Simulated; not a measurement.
# Lattice dynamics of CeMg (Pm-3m)

How does CeMg (Pm-3m) vibrate, and is this structure a minimum?

Method: DFT PBEsol, scalar-relativistic, plane waves, PAW.

## Step 1: The starting structure

The structure is cubic, space group Pm-3m (No. 221). The conventional cell has a = 3.898 Å, b = 3.898 Å, c = 3.898 Å, α = 90.00°, β = 90.00°, γ = 90.00°. Ce has 8 Mg at 3.38 Å nearest. Nearest to Mg lie 8 Ce at 3.38 Å. Farther neighbours are not listed.

Coordinates:

```cif
data_structure
_symmetry_space_group_name_H-M 'Pm-3m'
_symmetry_Int_Tables_number 221
_cell_length_a 3.8980
_cell_length_b 3.8980
_cell_length_c 3.8980
_cell_angle_alpha 90.000
_cell_angle_beta 90.000
_cell_angle_gamma 90.000
_cell_volume 59.23
loop_
_atom_site_label
_atom_site_type_symbol
_atom_site_symmetry_multiplicity
_atom_site_Wyckoff_symbol
_atom_site_fract_x
_atom_site_fract_y
_atom_site_fract_z
_atom_site_occupancy
Ce1 Ce 1 b 0.50000 0.50000 0.50000 1
Mg1 Mg 1 a 0.00000 0.00000 0.00000 1
```

## Step 2: Bringing the structure to rest

The cell and atoms are relaxed, since residual forces and stress would shift the frequencies.

File input.yaml:

```yaml
crystal:
  lattice:
    - [3.898, 0.0, 0.0]
    - [0.0, 3.898, 0.0]
    - [0.0, 0.0, 3.898]
  atoms:
    - { symbol: Ce, position: [0.5, 0.5, 0.5] }
    - { symbol: Mg, position: [0.0, 0.0, 0.0] }
kpoints:
  mp_grid: { grid: [12, 12, 12] }
hamiltonian:
  xc: pbesol
scf:
  occupations: { method: gaussian, width: 0.1 }
output:
  forces: true
  stress: true
  eigenvalues: true
  write_density: true
  write_potential: true
  elf: true
  volumetric_format: npy
relax:
  adjacent_minimum: "off"
  f_tol: 0.005
  max_steps: 80
  cell: { stress_tol: 0.05 }
```

Launch:

```sh
$ dft run input.yaml --threads 4 --pin off --max-ram 14336MiB --backend cpu --events-out ev --progress --plain --runs-dir out
```

Numbers of over 12 decimals in the logs are rounded to 6 here.

Log:

```text
band count auto-derived: 21 (N_el = 22.0; filled up to band 11; 15 by the electrons, moments and atoms)
Engine: dft, x86_64-unknown-linux-gnu
Pseudopotentials: kind: paw
Pseudopotential: Ce, paw, valence charge 12, recommended cutoff 420 eV (normal), Ce.paw
Pseudopotential: Mg, paw, valence charge 10, recommended cutoff 420 eV (normal), Mg.paw
Functional definition: PBEsol
  exchange = pbesol_x
  correlation = pbesol_c
Crystal: 2 atoms, lattice volume = 59.228 Å³
Basis set: ecut = 420 eV, 1189 PW (Γ), exchange–correlation on 54×54×54 points (8 copies of the dense FFT grid, shifted against one another)
Bands: 21, of which v1, the nominal top of the filled ones, is band 11 counted from 1 (10 counted from 0)
Symmetry: 48 space group operations
Space group: Pm-3m (ITA 221), of the structure as read, at distance tolerance 3.9e-5 Å
k-points: 84 of 1728
Non-local potential: Ce, projectors of the file, l = 0: 3, l = 1: 2, l = 2: 2, l = 3: 3
Non-local potential: Mg, projectors of the file, l = 0: 3, l = 1: 2, l = 2: 1
PAW form: soft (Blöchl's): semilocal exchange-correlation on the pseudo side does not see the compensation charge
PAW frozen core: Ce, regenerated for the run's functional, and the local potential with it (the file was generated under x = pbe(κ = 0.804, μ = 0.219515), c = pbe(β = 0.066725))
PAW frozen core: Mg, regenerated for the run's functional, and the local potential with it (the file was generated under x = pbe(κ = 0.804, μ = 0.219515), c = pbe(β = 0.066725))
PAW one-centre angular grid: Ce, 590 points (default); XC on 64 Gauss nodes
PAW one-centre angular grid: Mg, 110 points (default); XC on 64 Gauss nodes
Initial density: superposition of atomic densities (neutral atoms: chi_scale 0, normalization atom), corrected by the library's trained network
Initial wavefunctions: pseudopotential atomic-orbital guess
Functional: x = pbesol(κ = 0.804, μ = 0.123457), c = pbesol(β = 0.046)
SCF iter   1: F=—  HF=-8396.470752 eV  |F-HF|=—  |Δ(HF+E_count)|=         —  Δρ=1.05e-2  dr2=6.80e-2  ethr=1.77e-3  ⟨swp⟩=5.7  Hψ=7849  notcnv=0
preconditioner: auto → Kerker (q_TF=auto, 2.313 Å⁻¹)  [metal: Δε(μ)=0.005 eV  Ē_g=2.248 eV  σ=0.100 eV  W_gap=0.03  n_scr=18 (ndim 8)  ℏωp=11.8 eV  f_vac=0.003  D(μ)=4.76/eV (n_scr^D=56)]
SCF iter   2: F=—  HF=-8396.469314 eV  |F-HF|=—  |Δ(HF+E_count)|=   1.44e-3  Δρ=5.88e-3  dr2=2.25e-2  ethr=3.09e-4  ⟨swp⟩=1.7  Hψ=2543  notcnv=0
SCF iter   3: F=—  HF=-8396.469194 eV  |F-HF|=—  |Δ(HF+E_count)|=   1.20e-4  Δρ=3.68e-4  dr2=1.18e-4  ethr=1.02e-4  ⟨swp⟩=1.7  Hψ=1867  notcnv=0
SCF iter   4: F=—  HF=-8396.469133 eV  |F-HF|=—  |Δ(HF+E_count)|=   6.05e-5  Δρ=1.29e-4  dr2=1.76e-5  ethr=5.35e-7  ⟨swp⟩=2.0  Hψ=2547  notcnv=0
SCF iter   5: F=—  HF=-8396.469136 eV  |F-HF|=—  |Δ(HF+E_count)|=   2.52e-6  Δρ=4.45e-5  dr2=1.79e-6  ethr=7.99e-8  ⟨swp⟩=1.8  Hψ=1980  notcnv=0
SCF iter   6: F=-8396.469136 eV  HF=-8396.469136 eV  |F-HF|=5.14e-8  |Δ(HF+E_count)|=   1.40e-7  Δρ=9.10e-6  dr2=6.56e-8  ethr=4.55e-10  ⟨swp⟩=8.8  Hψ=12102  notcnv=0
SCF 1 converged in 6 iterations: F = -8396.469136 eV  dr2 = 6.56e-8
  greatest PAW one-centre occupation: 1.000 electrons in one spin orbital (limit 2), on the Mg atom at site 1 (counted from 0), in its partial waves of l = 0
relax step   1: F+E_penalty+E_count = -8396.46913563 eV  Δ(F+E_penalty+E_count) = +0.000e0 eV  max|allowed force component| = 8.612e-30 eV/Å  Δτ_max = 0.0000 Å  P = -3.555 GPa  Ω = 59.228 Å³  (6 SCF iters, dr2 threshold 1.00e-7 eV, accepted)
Crystal: 2 atoms, lattice volume = 54.290 Å³
Basis set: ecut = 420 eV, 1045 PW (Γ), exchange–correlation on 54×54×54 points (8 copies of the dense FFT grid, shifted against one another)
Initial density: handed on by an earlier stage of this run
Initial wavefunctions: those handed on with the density
iter 1 solved again at ethr=1.92e-3 eV; its pass at ethr=3.10e-3 eV (dr2=4.21e-1 eV) is discarded
SCF iter   1: F=—  HF=-8396.573183 eV  |F-HF|=—  |Δ(HF+E_count)|=         —  Δρ=2.80e-2  dr2=4.26e-1  ethr=1.92e-3  ⟨swp⟩=1.0  Hψ=10133  notcnv=0
preconditioner: auto → Kerker (q_TF=auto, 2.347 Å⁻¹)  [metal: Δε(μ)=0.029 eV  Ē_g=2.475 eV  σ=0.100 eV  W_gap=0.16  n_scr=18 (ndim 8)  ℏωp=12.3 eV  f_vac=0.003  D(μ)=2.58/eV (n_scr^D=26)]
SCF iter   2: F=—  HF=-8396.548390 eV  |F-HF|=—  |Δ(HF+E_count)|=   2.48e-2  Δρ=1.44e-2  dr2=1.20e-1  ethr=1.92e-3  ⟨swp⟩=2.0  Hψ=2310  notcnv=0
SCF iter   3: F=—  HF=-8396.539562 eV  |F-HF|=—  |Δ(HF+E_count)|=   8.83e-3  Δρ=1.37e-3  dr2=5.02e-4  ethr=5.47e-4  ⟨swp⟩=2.0  Hψ=2255  notcnv=0
SCF iter   4: F=—  HF=-8396.539523 eV  |F-HF|=—  |Δ(HF+E_count)|=   3.95e-5  Δρ=6.79e-4  dr2=3.01e-4  ethr=2.28e-6  ⟨swp⟩=2.3  Hψ=2428  notcnv=0
SCF iter   5: F=—  HF=-8396.539504 eV  |F-HF|=—  |Δ(HF+E_count)|=   1.90e-5  Δρ=2.10e-4  dr2=2.71e-5  ethr=1.37e-6  ⟨swp⟩=1.0  Hψ=1764  notcnv=0
SCF iter   6: F=—  HF=-8396.539482 eV  |F-HF|=—  |Δ(HF+E_count)|=   2.19e-5  Δρ=6.24e-6  dr2=4.07e-8  ethr=9.09e-10  ⟨swp⟩=8.7  Hψ=11067  notcnv=0
SCF iter   7: F=-8396.539482 eV  HF=-8396.539482 eV  |F-HF|=1.23e-9  |Δ(HF+E_count)|=   6.19e-9  Δρ=1.34e-6  dr2=1.98e-9  ethr=1.85e-10  ⟨swp⟩=6.7  Hψ=8790  notcnv=0
the search or the solves at the SCF's close seem to have found levels that the self-consistency loop had missed (the run counts 1). By its estimate they hold under 1e-12 electrons; where the run keeps them, the occupations were computed again with them
SCF 2 converged in 7 iterations: F = -8396.539482 eV  dr2 = 1.98e-9
relax step   2: F+E_penalty+E_count = -8396.53948170 eV  Δ(F+E_penalty+E_count) = -7.035e-2 eV  max|allowed force component| = 2.913e-30 eV/Å  Δτ_max = 0.0000 Å  P = -0.796 GPa  Ω = 54.290 Å³  energy of the carried Pulay correction = +2.153e-4 eV  (7 SCF iters, dr2 threshold 2.00e-7 eV, accepted)
Crystal: 2 atoms, lattice volume = 53.016 Å³
Basis set: ecut = 420 eV, 1021 PW (Γ), exchange–correlation on 54×54×54 points (8 copies of the dense FFT grid, shifted against one another)
iter 1 solved again at ethr=1.73e-4 eV; its pass at ethr=3.10e-3 eV (dr2=3.80e-2 eV) is discarded
SCF iter   1: F=—  HF=-8396.545166 eV  |F-HF|=—  |Δ(HF+E_count)|=         —  Δρ=8.47e-3  dr2=3.84e-2  ethr=1.73e-4  ⟨swp⟩=1.0  Hψ=9384  notcnv=0
preconditioner: auto → none  [metal: Δε(μ)=0.013 eV  Ē_g=2.429 eV  σ=0.100 eV  W_gap=0.08  n_scr=6 (ndim 8)  ℏωp=12.5 eV  f_vac=0.003  D(μ)=3.23/eV (n_scr^D=26)]
SCF iter   2: F=—  HF=-8396.542957 eV  |F-HF|=—  |Δ(HF+E_count)|=   2.21e-3  Δρ=3.88e-3  dr2=9.28e-3  ethr=1.73e-4  ⟨swp⟩=1.1  Hψ=1779  notcnv=0
SCF iter   3: F=—  HF=-8396.542293 eV  |F-HF|=—  |Δ(HF+E_count)|=   6.64e-4  Δρ=7.09e-4  dr2=2.76e-4  ethr=4.22e-5  ⟨swp⟩=1.0  Hψ=1764  notcnv=0
SCF iter   4: F=—  HF=-8396.542271 eV  |F-HF|=—  |Δ(HF+E_count)|=   2.23e-5  Δρ=6.00e-5  dr2=1.24e-6  ethr=1.25e-6  ⟨swp⟩=1.1  Hψ=1786  notcnv=0
SCF iter   5: F=—  HF=-8396.542244 eV  |F-HF|=—  |Δ(HF+E_count)|=   2.64e-5  Δρ=1.77e-5  dr2=6.49e-8  ethr=5.63e-9  ⟨swp⟩=2.0  Hψ=2668  notcnv=0
SCF iter   6: F=-8396.542244 eV  HF=-8396.542244 eV  |F-HF|=1.74e-9  |Δ(HF+E_count)|=   5.55e-8  Δρ=2.88e-6  dr2=2.69e-9  ethr=2.95e-10  ⟨swp⟩=6.9  Hψ=10622  notcnv=0
SCF 3 converged in 6 iterations: F = -8396.542244 eV  dr2 = 2.69e-9
relax step   3: F+E_penalty+E_count = -8396.54224411 eV  Δ(F+E_penalty+E_count) = -2.762e-3 eV  max|allowed force component| = 8.415e-30 eV/Å  Δτ_max = 0.0000 Å  P = +0.133 GPa  Ω = 53.016 Å³  energy of the carried Pulay correction = +2.740e-4 eV  (6 SCF iters, dr2 threshold 2.00e-7 eV, accepted)
[...]
relax step   4: F+E_penalty+E_count = -8396.54230743 eV  Δ(F+E_penalty+E_count) = -6.332e-5 eV  max|allowed force component| = 7.124e-30 eV/Å  Δτ_max = 0.0000 Å  P = -0.004 GPa  Ω = 53.195 Å³  energy of the carried Pulay correction = +2.657e-4 eV  (6 SCF iters, dr2 threshold 4.39e-8 eV, accepted)
Initial wavefunctions: pseudopotential atomic-orbital guess (no wavefunctions were taken with the density)
iter 1 solved again at ethr=5.72e-8 eV; its pass at ethr=3.10e-3 eV (dr2=1.26e-5 eV) is discarded
SCF iter   1: F=—  HF=-8396.542065 eV  |F-HF|=—  |Δ(HF+E_count)|=         —  Δρ=8.93e-5  dr2=4.85e-7  ethr=5.72e-8  ⟨swp⟩=3.0  Hψ=12828  notcnv=0
preconditioner: auto → none  [metal: Δε(μ)=0.016 eV  Ē_g=2.386 eV  σ=0.100 eV  W_gap=0.09  n_scr=6 (ndim 8)  ℏωp=12.5 eV  f_vac=0.003  D(μ)=3.69/eV (n_scr^D=32)]
SCF iter   2: F=—  HF=-8396.542041 eV  |F-HF|=—  |Δ(HF+E_count)|=   2.42e-5  Δρ=4.20e-5  dr2=1.02e-7  ethr=2.21e-9  ⟨swp⟩=2.9  Hψ=2689  notcnv=0
SCF iter   3: F=—  HF=-8396.542041 eV  |F-HF|=—  |Δ(HF+E_count)|=   1.09e-7  Δρ=3.36e-6  dr2=2.41e-9  ethr=4.63e-10  ⟨swp⟩=2.0  Hψ=2100  notcnv=0
SCF iter   4: F=—  HF=-8396.542041 eV  |F-HF|=—  |Δ(HF+E_count)|=   1.08e-9  Δρ=7.89e-7  dr2=3.25e-10  ethr=1.09e-11  ⟨swp⟩=2.3  Hψ=2698  notcnv=0
iter 5 did not close the SCF: its close was put off for the readings that it lacked (scf_convergence_deferred on its scf_iter line)
SCF iter   5: F=-8396.542041 eV  HF=-8396.542041 eV  |F-HF|=1.09e-11  |Δ(HF+E_count)|=  4.91e-11  Δρ=1.80e-7  dr2=1.35e-11  ethr=1.48e-12  ⟨swp⟩=1.0  Hψ=1764  notcnv=0
SCF iter   6: F=-8396.542041 eV  HF=-8396.542041 eV  |F-HF|=1.82e-12  |Δ(HF+E_count)|=    0.00e0  Δρ=3.08e-8  dr2=2.92e-13  ethr=1.00e-12  ⟨swp⟩=4.0  Hψ=6415  notcnv=0
SCF 5 converged in 6 iterations: F = -8396.542041 eV  dr2 = 2.92e-13
relax step   5: F+E_penalty+E_count = -8396.54204067 eV  Δ(F+E_penalty+E_count) = +2.668e-4 eV  max|allowed force component| = 1.093e-30 eV/Å  Δτ_max = 0.0000 Å  P = -0.004 GPa  Ω = 53.195 Å³  stress off target by 3.80e-3 GPa  SCF on the basis re-selected at this cell (its energy is not comparable with the rows above)  (6 SCF iters)
basis re-selected at this cell: Δ(F+E_penalty+E_count) = +2.668e-4 eV, ΔP = -0.000 GPa vs the last step (what re-selecting the basis moved, of the pressure what is left beyond the Pulay correction that the steps carried, after the strain that the cell walked since its last selection, with what the two solves' SCF thresholds leave and, on support functions, any second-order correction that the steps lacked; it is no m [...]
SCF converged after 6 iterations
Free energy (F): -8396.542041 eV
Harris-Foulkes:  -8396.542041 eV  (|F-HF|=1.82e-12)
Internal energy: -8396.523571 eV  (E = F + TS)
E sigma→0 (E₀):  -8396.532806 eV
Entropy (-TS):   -0.018470 eV (-9.235 meV/atom)
Fermi energy:    10.236481 eV
--- Per-component energies (eV) ---
  E_band       = -356.736837
  E_kinetic    = 445.907915
  E_local      = -1988.145375  (includes V_loc(G=0)·N_el)
  E_nonlocal   = 56.640499
  E_hartree    = 702.183264
  E_xc         = -249.540600
  E_vxc        = -283.218401  (∫ρ·V_xc dr)
  E_paw        = -5670.061280  (= ΣΔE_a)
  E_vpaw       = 7.712000  (= ΣTr[D̂ρ^β])
  E_aug_tail   = -0.000003  (compensation charges beyond the density's cutoff)
  E_ewald      = -1693.793148
  E_core_change = 0.285158  (= ΣΔE_core)
  E_smearing   = -0.018470  (= −TS)
  E_closure    = 0.000000  (closes the sum)
  Σ components = -8396.542041   (vs F -8396.542041, Δ=0.00e0)
--- Forces (eV/Å), atoms counted from 1 ---
  atom   1  Ce     0.00000000     0.00000000     0.00000000
  atom   2  Mg    -0.00000000    -0.00000000    -0.00000000
  max |Σ_I F_I| component: 2.02e-30 eV/Å
--- Stress (GPa, compression-positive) ---
       -0.003802      -0.000000      -0.000000
       -0.000000      -0.003802       0.000000
       -0.000000       0.000000      -0.003802
  P = ⅓ Tr σ = -0.0038 GPa (-0.038 kbar)
--- Band table (eV; the first three rows and the last of 84) ---
  k-point 0: bands = [... 7 lower, -6.9350, 5.1943, 9.4651, 9.4651, 10.4890, 10.4890, 10.4890, 10.5090, ... 6 higher]
  k-point 1: bands = [... 7 lower, -6.9308, 5.3054, 9.5033, 9.5370, 10.4870, 10.4891, 10.4924, 10.4924, ... 6 higher]
  k-point 2: bands = [... 7 lower, -6.9195, 5.6207, 9.6128, 9.7001, 10.4268, 10.4801, 10.4993, 10.4993, ... 6 higher]
  k-point 83: bands = [... 7 lower, -7.3976, 8.5038, 8.5038, 8.5038, 9.9416, 10.5149, 10.5149, 10.5149, ... 6 higher]
--- Relaxed structure (4 steps of the walk, 4 accepted, 1 SCFs on fresh bases) ---
  F+E_penalty+E_count = -8396.54204067 eV   max|allowed force component| = 1.093e-30 eV/Å   (the final SCF, on the basis selected at the relaxed cell)
  cell:  # Å, volume = 53.1947 Å³
    - [3.760880, 0, 0]
    - [0, 3.760880, 0]
    - [0, 0, 3.760880]
  atoms:
    - { symbol: Ce, position: [0.5, 0.5, 0.5] }
    - { symbol: Mg, position: [0, 0, 0] }
```

Run time: 6.4 s. Hardware: 4 threads of Intel Xeon Platinum 8488C (Sapphire Rapids), shared host; peak memory 0.5 GiB; 22 s of CPU time.

This run has no spin polarisation, although Ce can carry a moment.

The steps of the relaxation:

| step | energy less that of the first step (eV) | largest force component (eV/Å) | pressure (GPa) | volume (Å³) |
| --- | --- | --- | --- | --- |
| 1 | 0.0000 | 0.0000 | -3.56 | 59.23 |
| 2 | -0.0703 | 0.0000 | -0.80 | 54.29 |
| 3 | -0.0731 | 0.0000 | 0.13 | 53.02 |
| 4 | -0.0732 | 0.0000 | 0.00 | 53.19 |
| 5* | -0.0729 | 0.0000 | 0.00 | 53.19 |

Relaxation steps marked * repeat the geometry before them on a plane-wave basis chosen anew for their cell, so energy and pressure can jump there.

Forces are held to the 48 operations that the run works with; a distortion that breaks them can't arise in this run.

| conventional cell, symmetrised | before | after | change |
| --- | --- | --- | --- |
| a (Å) | 3.898 | 3.761 | -3.5 % |
| b (Å) | 3.898 | 3.761 | -3.5 % |
| c (Å) | 3.898 | 3.761 | -3.5 % |
| volume (Å³/atom) | 29.61 | 26.60 | -10.2 % |

Final coordinates:

```cif
data_structure
_symmetry_space_group_name_H-M 'P 1'
_symmetry_Int_Tables_number 1
_cell_length_a 3.7609
_cell_length_b 3.7609
_cell_length_c 3.7609
_cell_angle_alpha 90.000
_cell_angle_beta 90.000
_cell_angle_gamma 90.000
_cell_volume 53.19
loop_
_atom_site_label
_atom_site_type_symbol
_atom_site_fract_x
_atom_site_fract_y
_atom_site_fract_z
_atom_site_occupancy
Ce1 Ce 0.50000 0.50000 0.50000 1
Mg2 Mg 0.00000 0.00000 0.00000 1
```

This step gave:

```
pressure          : -0.003802 GPa
volume per atom   : 26.60 Å³
gap on the k-mesh : 0 eV
```

Electrostatic potential energy in the ac plane at fractional y = 0.500, with atoms of Ce within 0.2 Å of it. With pseudopotentials it is smooth inside the atoms' cores, unlike the true potential.

Ten even steps from '0' (-57 eV) to '9' (13 eV), each cell a mean:
```
99999999999999
99999988999999
99998776788999
99987544467899
99975311246899
99864200025789
99864100024789
99875210135899
99986433357899
99998766678999
99999888889999
99999999999999
99999999999999
```
Columns run along a (3.8 Å; values clipped at the 3rd and 97th percentile), rows up along c (3.8 Å). Atoms in or near the plane, at fractional coordinates: Ce at (0.50, 0.50).

Valence density in the ac plane at fractional y = 0.500, with atoms of Ce within 0.2 Å of it. It is the smooth field of the valence electrons, not physical close to the nuclei.

Ten even steps from '0' (-2.4 e/Å³) to '9' (2.3 e/Å³), each cell a mean:
```
55555555555555
55555555555555
55555666655555
55556788876555
55567999997555
55568952698655
55568930598655
55568987997555
55556899976555
55555667665555
55555555555555
55555555555555
55555555555555
```
Columns run along a (3.8 Å), rows up along c (3.8 Å). Atoms in or near the plane, at fractional coordinates: Ce at (0.50, 0.50).

ELF in the ac plane at fractional y = 0.500, with atoms of Ce within 0.2 Å of it. It is the smooth field of the valence electrons, not physical close to the nuclei.

Ten even steps from '_' (0.06) to '@' (0.87), each cell a mean:
```
%%%%**==::..______..::++##%%
##**==::..............--++##
++==::..--++**##**==::..::==
--::..--**@@@@@@@@%%++::..::
......++@@@@%%%%@@@@%%==....
____::##@@@@--..++@@@@++..__
____::##@@%%::__==@@@@++..__
..__..**@@@@##**%%@@@@==..__
::....==##@@@@@@@@@@##::....
==--::::--**##%%##++--..::--
**++--....::----::::..::==**
%%##**--::..______..::==**%%
@@%%##++--..______..--++##%%
```
Columns run along a (3.8 Å), rows up along c (3.8 Å). Atoms in or near the plane, at fractional coordinates: Ce at (0.50, 0.50).

In this step the volume went from 29.61 to 26.60 Å³/atom.

## Step 3: Bringing the structure to rest

The relaxation is repeated from its end on the same settings, as a check that it has come to rest.

input.yaml, the sections that differ from step 2:

```yaml
crystal:
  lattice:
    - [3.7608799769, 0.0, 0.0]
    - [0.0, 3.7608799769, 0.0]
    - [0.0, 0.0, 3.7608799769]
  atoms:
    - { symbol: Ce, position: [0.5, 0.5, 0.5] }
    - { symbol: Mg, position: [0.0, 0.0, 0.0] }
output:
  forces: true
  stress: true
  eigenvalues: true
# kpoints, hamiltonian, scf, relax: as in step 2
```

Log:

```text
[...]
Crystal: 2 atoms, lattice volume = 53.195 Å³
Basis set: ecut = 420 eV, 1021 PW (Γ), exchange–correlation on 54×54×54 points (8 copies of the dense FFT grid, shifted against one another)
Bands: 21, of which v1, the nominal top of the filled ones, is band 11 counted from 1 (10 counted from 0)
Symmetry: 48 space group operations
[...]
k-points: 84 of 1728
[...]
k-point 83: bands = [... 7 lower, -7.3976, 8.5038, 8.5038, 8.5038, 9.9416, 10.5149, 10.5149, 10.5149, ... 6 higher]
--- Relaxed structure (1 steps of the walk, 1 accepted, 1 SCFs on fresh bases) ---
[...]
cell:  # Å, volume = 53.1947 Å³
    - [3.7608799769, 0.0, 0.0]
    - [0.0, 3.7608799769, 0.0]
    - [0.0, 0.0, 3.7608799769]
  atoms:
    - { symbol: Ce, position: [0.5, 0.5, 0.5] }
    - { symbol: Mg, position: [0.0, 0.0, 0.0] }
[key lines of the parts left out:]
SCF converged after 8 iterations
Free energy (F): -8396.542041 eV
Fermi energy:    10.236481 eV
P = ⅓ Tr σ = -0.0038 GPa (-0.038 kbar)
```

It took 2.5 s on 4 threads; peak memory 0.48 GiB; 8.4 s of CPU time.

Little changed from the start: no atom moved by 0.005 Å and no cell edge by 0.1 %.

This step gave:

* pressure: -0.003801 GPa

In this step the volume went from 26.60 to 26.60 Å³/atom.

[end of part 1 of 3]

[Logs are printed without paths, hosts, clocks, repeated set-up lines and the standing remarks that a program may print on its own settings, such as how far it seeks lower states.]

[Hosts, paths, dates, database ids (printed as entryN), source tags and the programs' standing remarks are cut or masked in the printed files.]
